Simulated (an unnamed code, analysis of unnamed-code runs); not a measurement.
# Lu_Cd in monolayer CdPS3: energy, spin and levels, part 3 of 3

We look for the structure, spin, formation energy and gap states of neutral Lu_Cd in monolayer CdPS3. Model: a cell of 40 host atoms with 1 Cd taken out and 1 Lu put in.

unnamed code; plane-wave PAW DFT, PBEsol; supercells relaxed in a periodic cell with vacuum, the primitive cell and the final single points with the Coulomb interaction cut along the normal.

So far. Step 4 (Band edges against the vacuum level): The band edges were searched for over the zone, on the density of this mesh. The valence top lies 6.10 eV and the conduction bottom 4.12 eV below the vacuum level: a gap of 1.98 eV. Step 5 (Relaxing the neutral defect): With the common shift of the atoms taken out, the largest displacement is 0.06 Å, and the sheet with its defect is 0.06 Å thicker than the perfect one.

### Step 6. Energies and states on the vacuum scale

Level of this step: plane-wave PAW DFT, PBEsol, Coulomb cut-off along the normal; single point of a defect in a monolayer on the structure relaxed with PBEsol (unnamed code).

Single points with the cut-off give energies without the images along the normal, and levels against the vacuum; the images in the plane remain.

The cell differs from the one that the last finished run ended in (c 17.000 → 34.000 Å).

Contents of q0_M1.point.pbesol/input.yaml:

```yaml
crystal:
  lattice:
    - [12.35858657, 0.00051558, 0.0]
    - [-6.17846731, 10.70332676, 0.0]
    - [0.0, 0.0, 34.0]
  atoms:
    - { symbol: Cd, position: [0.16194516, 0.3262931, 0.49962718] }
    - { symbol: Cd, position: [0.33181128, 0.16539876, 0.50014314] }
[... 2 atom lines left out ...]
    - { symbol: S, position: [0.15749508, 0.50146261, 0.5480372] }
[... 6 atom lines left out ...]
    - { symbol: Lu, position: [0.33149256, 0.66571304, 0.49956637] }
[... 3 atom lines left out ...]
    - { symbol: S, position: [0.34226126, 0.83948026, 0.54829805] }
    - { symbol: S, position: [0.49493398, 0.65489226, 0.54816628] }
[... 2 atom lines left out ...]
    - { symbol: S, position: [0.34164796, 0.50168228, 0.45105544] }
[... 17 atom lines left out ...]
    - { symbol: S, position: [0.49572685, 0.83989229, 0.45117909] }
[... 1 atom line left out ...]
    - { symbol: S, position: [0.83902737, 0.49686219, 0.44913413] }
  periodic: [true, true, false]
basis:
  ecutwfc: 420
  xc_grid: 2
hamiltonian:
  xc: pbesol
kpoints:
  mp_grid: { grid: [1, 1, 1] }
magnetization:
  spin_polarized: true
  initial_magnetization: 1
  spin_locking: { lock_magnetization: hard }
scf:
  occupations: { method: fixed }
  max_iter: 100
output:
  forces: true
  eigenvalues: true
  eigenstates: { localisation: true }
  populations: true
  dos: { e_range: [-4, 4], de: 0.05, method: smearing }
checkpoint:
  write: "../q0_M1.point.pbesol.run"
  compress: false
  write_wavefunctions: false
  write_every: 100000
```

The run is started by

```bash
$ dft run input.yaml --threads 4 --pin off --max-ram 10362MiB --backend cpu --events-out ev --progress --plain --runs-dir out
```

Numbers of over 12 decimals in the logs are rounded to 6 here.

The program printed:

```text
[...]
Lu: projections on atomic orbitals take those of the free atom [Kr 4d10] 4f14 5s2 5p6 5d1 6s2, of charge +0.00 (hamiltonian.pseudopotentials.projection_atoms); the dataset's partial waves leave at most 5.1e-5 of an orbital's norm unspanned inside its sphere
[...]
Crystal: 40 atoms, lattice volume = 4497.560 Å³
Basis set: ecut = 420 eV, 87971 PW (Γ), exchange–correlation on 180×180×480 points (8 copies of the dense FFT grid, shifted against one another)
Bands: 215, of which v1, the nominal top of the filled ones, is band 175 counted from 1 (174 counted from 0)
Symmetry: 1 space group operations
[...]
k-points: 1
[...]
Starting moments: Σ|m| = 1 μB on 40 of 40 sites
[...]
SCF iter   1: F=—  HF=-99083.118996 eV  |F-HF|=—  |Δ(HF+E_count)|=         —  Δρ=9.55e-3 (↑9.42e-3 ↓9.55e-3)  dr2=2.19e1  dr2_m=1.07e-2  M=1.000 μB ∫|m|=1.003 μB  β_m=0.30  ethr=3.10e-3  ⟨swp⟩=6.0  Hψ=1996  notcnv=0  defer=76
[...]
SCF iter  14: F=-99076.393671 eV  HF=-99076.393671 eV  |F-HF|=7.28e-11  |Δ(HF+E_count)|=   5.72e-9  Δρ=6.79e-8 (↑6.27e-8 ↓6.79e-8)  dr2=3.35e-10  dr2_m=1.17e-10  M=1.000 μB ∫|m|=1.124 μB  ethr=1.00e-12  ⟨swp⟩=3.0  Hψ=1021  notcnv=0
SCF 1 converged in 14 iterations: F = -99076.393671 eV  dr2 = 3.35e-10
[...]
SCF converged after 14 iterations
[...]
Magnetization: 1.0000 μB (175.0000 up, 174.0000 down)
Absolute magnetization: 1.1347 μB (∫|ρ↑−ρ↓|, with the PAW one-centre terms)
[...]
Per-site moments (μB) at R_I (Å): [(0.023100, 1.102647), (0.019541, 1.104961), (0.011059, 0.841035), [... 37 left out ...]
Free energy (F): -99076.393671 eV
[...]
Internal energy: -99076.393671 eV  (E = F + TS)
E sigma→0 (E₀):  -99076.393671 eV
Fermi energy:    -4.141356 (↑ -4.141356, ↓ -6.289710) eV
[...]
--- Forces (eV/Å), atoms counted from 1 ---
  atom   1  Cd     0.00057216    -0.00285598    -0.00026879
  atom   2  Cd     0.00376466     0.00358783    -0.00674799
  [... 2 atoms left out ...]
  atom   5  S     -0.00293218    -0.00274302     0.00001454
  [... 5 atoms left out ...]
  atom  11  Cd     0.01561466    -0.01483570    -0.00104371
  atom  12  Lu    -0.00610669     0.00684419    -0.00369297
  [... 3 atoms left out ...]
  atom  16  S     -0.00459832    -0.00092560    -0.00292480
  atom  17  S      0.00085845     0.00351151     0.00681058
  [... 1 atom left out ...]
  atom  19  S      0.00078886    -0.01018652     0.00210129
  atom  20  S      0.01342035    -0.00553051     0.00541981
  [... 10 atoms left out ...]
  atom  31  Cd    -0.00933547    -0.00110627    -0.00240013
  [... 6 atoms left out ...]
  atom  38  S     -0.00078461    -0.00533453     0.00267420
  [... 2 atoms left out ...]
  max |Σ_I F_I| component: 2.21e-5 eV/Å
--- Band table (eV) ---
[...]
° read free of the cell's end (the report's vacuum.weakly_bound_levels)
--- Löwdin populations: 40 sites ---
  site symbol       q [e]    m [muB]
     0     Cd     18.7755     0.0562
     1     Cd     18.7849     0.0489
  [... 2 atoms left out ...]
     4      S      6.3448     0.0123
  [... 5 atoms left out ...]
    10     Cd     18.7739     0.0541
    11     Lu     24.5359     0.0263
  [... 3 atoms left out ...]
    15      S      6.3447     0.0130
    16      S      6.3443     0.0124
  [... 1 atom left out ...]
    18      S      6.3450     0.0133
    19      S      6.3448     0.0123
  [... 10 atoms left out ...]
    30     Cd     18.7753     0.0559
  [... 6 atoms left out ...]
    37      S      6.3448     0.0124
  [... 2 atoms left out ...]
  spilling = 0.012224 (of n_electrons = 349.000000)
```

Wall time 1.8 min (4 threads of Intel Xeon 6975P-C (Granite Rapids), shared host); peak memory 6.1 GiB; 6.4 min of CPU time.

With the cut-off the largest force on the relaxed structure is 0.024 eV/Å, so the structure stays at rest.

States next to the filling edge at the first k-point, on the run's own zero (eigenstates.tsv). The participation number counts the atoms that a state is spread over, of 40; bands count from 0.

```csv
spin,band,energy (eV),occupation,participation,largest share on,share
down,168,-6.560,1.00,22.5,S9,0.08
down,169,-6.559,1.00,22.9,S27,0.07
down,170,-6.539,1.00,20.6,S35,0.08
down,171,-6.463,1.00,17.5,S8,0.12
down,172,-6.462,1.00,17.5,S6,0.10
down,173,-6.290,1.00,14.3,S27,0.10
down,174,-4.057,0.00,37.6,Cd1,0.04
down,175,-3.672,0.00,13.5,Lu12,0.22
down,176,-3.665,0.00,13.3,Lu12,0.23
down,177,-3.393,0.00,22.6,Cd11,0.11
down,178,-3.383,0.00,24.0,Cd1,0.09
up,169,-6.570,1.00,22.7,S27,0.07
up,170,-6.559,1.00,20.6,S37,0.08
up,171,-6.474,1.00,17.3,S8,0.12
up,172,-6.474,1.00,17.3,S6,0.10
up,173,-6.301,1.00,14.3,S27,0.10
up,174,-4.141,1.00,37.6,Cd1,0.04
up,175,-3.701,0.00,13.7,Lu12,0.22
up,176,-3.694,0.00,13.5,Lu12,0.22
up,177,-3.438,0.00,22.7,Cd11,0.11
up,178,-3.427,0.00,23.6,Cd1,0.10
up,179,-3.398,0.00,15.0,Lu12,0.17
```

Under PBEsol at the zone centre alone, the highest filled state is spin up, spread over 38 of 40 atoms, and the lowest empty one, 0.08 eV above it, is spin down, spread over 38 of 40 atoms.

Löwdin populations of the atoms near the centre, and their excess over far atoms of the same element, which can also hold differences between inequivalent host sites (the log counts sites from 0):

```csv
atom,distance from the centre (Å),electrons,excess
Lu12,0.03,24.536,-
S17,2.64,6.344,-0.133
S16,2.65,6.345,-0.133
S38,2.66,6.345,-0.132
S5,2.67,6.345,-0.132
S20,2.67,6.345,-0.132
S19,2.69,6.345,-0.132
Cd31,3.61,18.775,-0.008
```

The atoms' spheres hold 0.49 of the 1 μB, none over 0.03 μB.

Formation energy from total energies, with Cd (hcp) and Lu (hcp) as references:

```csv
total moment (μB),formation energy (eV)
1,-2.29
```

### Step 7. Results

```
valence top of the perfect sheet below vacuum                               : 6.10 eV
gap of the perfect sheet (PBEsol)                                           : 1.98 eV
largest displacement, common shift taken out                                : 0.06 Å
atoms nearest to the centre                                                 : Lu 0.03, S 2.64, S 2.65, S 2.66, S 2.67, S 2.67, S 2.69 Å
formation energy, elements as references (PBEsol)                           : -2.29 eV
moment of the lowest state among those obtained                             : 1 μB
levels over 0.1 eV inside the gap, on about a quarter of the atoms or fewer : 0
```

What this shows: Under PBEsol the neutral defect costs -2.29 eV against the perfect sheet and the elements' reference phases, so it is downhill from them, with the moment held at 1 μB, the only one obtained. At the first k-point no level inside the gap and clear of its edges is confined to about a quarter of the atoms or fewer. At the first k-point spread-out states at the conduction bottom hold 1.0 electrons: the defect gives electrons to the sheet's band, as a shallow donor does. The held moment may then belong to band states. The energy depends on the cell's size and k-points through band filling. What this leaves open: the images lie 12.4 Å apart in the plane; semilocal functionals make the gap too small and spread bound carriers; Kohn–Sham levels are not transition levels, and excitons, strong in sheets, are left out; spin–orbit coupling, which matters for the heavy atoms here, is left out; a free-standing sheet, no substrate.

[Logs are printed without paths, hosts, clocks, repeated set-up lines and the standing remarks that a program may print on its own settings, such as how far it seeks lower states.]

[Hosts, paths, dates, database ids (printed as entryN), source tags and the programs' standing remarks are cut or masked in the printed files.]

[Maps of the electrostatic potential energy from the unnamed code leave out the sawtooth potential of an applied field or a dipole correction, so their vacuum need not be flat.]
